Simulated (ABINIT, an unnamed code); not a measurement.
Two runs on Ca2H6Os (Fm-3m).

```xyz
9
Lattice="0.0000 3.6148 3.6148 3.6148 0.0000 3.6148 3.6148 3.6148 0.0000" Properties=species:S:1:pos:R:3 pbc="T T T"
Ca    1.8074    1.8074    1.8074
Ca    5.4222    5.4222    5.4222
H     1.7147    3.6148    3.6148
H     5.5149    3.6148    3.6148
H     3.6148    1.7147    3.6148
H     3.6148    5.5149    3.6148
H     3.6148    3.6148    1.7147
H     3.6148    3.6148    5.5149
Os    0.0000    0.0000    0.0000
```

The cell and positions are those that the Materials Project relaxed with its own functionals (PBE, PBE+U or r2SCAN), kept fixed. Spin-orbit coupling is left out unless a run names it.

The first (ABINIT, G0W0 on PBEsol, norm-conserving files, 2×2×2 mesh, 83 bands, screening to 114.3 eV, Godby-Needs plasmon pole) moved the gap on the mesh from 2.60 eV to 3.83 eV.

Question: What gap does the second give (ABINIT, one-shot COHSEX on PBEsol, norm-conserving files, 2×2×2 mesh, 83 bands, screening to 114.3 eV, static)?

4.52 eV, that is +0.69 eV from the first. The static limit lacks the factor Z and usually overshoots.

In the one-shot COHSEX run levels were corrected at 2 k points alone, so a gap called «on the mesh» is the least over those, and an edge elsewhere would be missed.

The 2×2×2 mesh is coarse for this cell, which bears on the long-range parts of exchange and screening.

Measured cost of this study's runs, whether or not they are used above (ABINIT, PBEsol, Ca2H6Os, 9 atoms, cutoff 33 Ha), all on 1 thread of Intel Xeon Platinum 8559C (Emerald Rapids), shared host:

| run | k-mesh | bands | screening cutoff | frequencies | wall time |
| --- | --- | --- | --- | --- | --- |
| SCF | 6×6×6 | – | – | – | 2.2 min |
| states at fixed density | 2×2×2 | 190 | – | – | 2.7 min |
| screening | 2×2×2 | 83 | 4.2 Ha | plasmon pole | 32 s |
| G0W0 self-energy | 2×2×2 | 83 | 4.2 Ha | plasmon pole | 16 s |
| one-shot COHSEX self-energy | 2×2×2 | 83 | 4.2 Ha | – | 4.3 s |

Each time is that of one step. Some steps read the files of earlier runs, which need not all be listed here.

[Paths, hosts, dates, memory and timing lines, banners, echoed tables and standing remarks are left out of the program output.]

[Logs are printed without paths, hosts, clocks, repeated set-up lines and the standing remarks that a program may print on its own settings, such as how far it seeks lower states.]

[Runs of the session that timed out or met a known fault of the program may be left out.]

[Hosts, paths, dates, database ids (printed as entryN), source tags and the programs' standing remarks are cut or masked in the printed files.]

[G0W0 gaps are taken among the corrected bands and points alone; a level outside them can change the order at an edge.]

[Where the unnamed code stands beside ABINIT at settings called matched, ABINIT's density can come from a denser mesh and the files from another edition; pairs whose starting gaps differed by over 0.03 eV were left out, so agreement reads better than it is.]
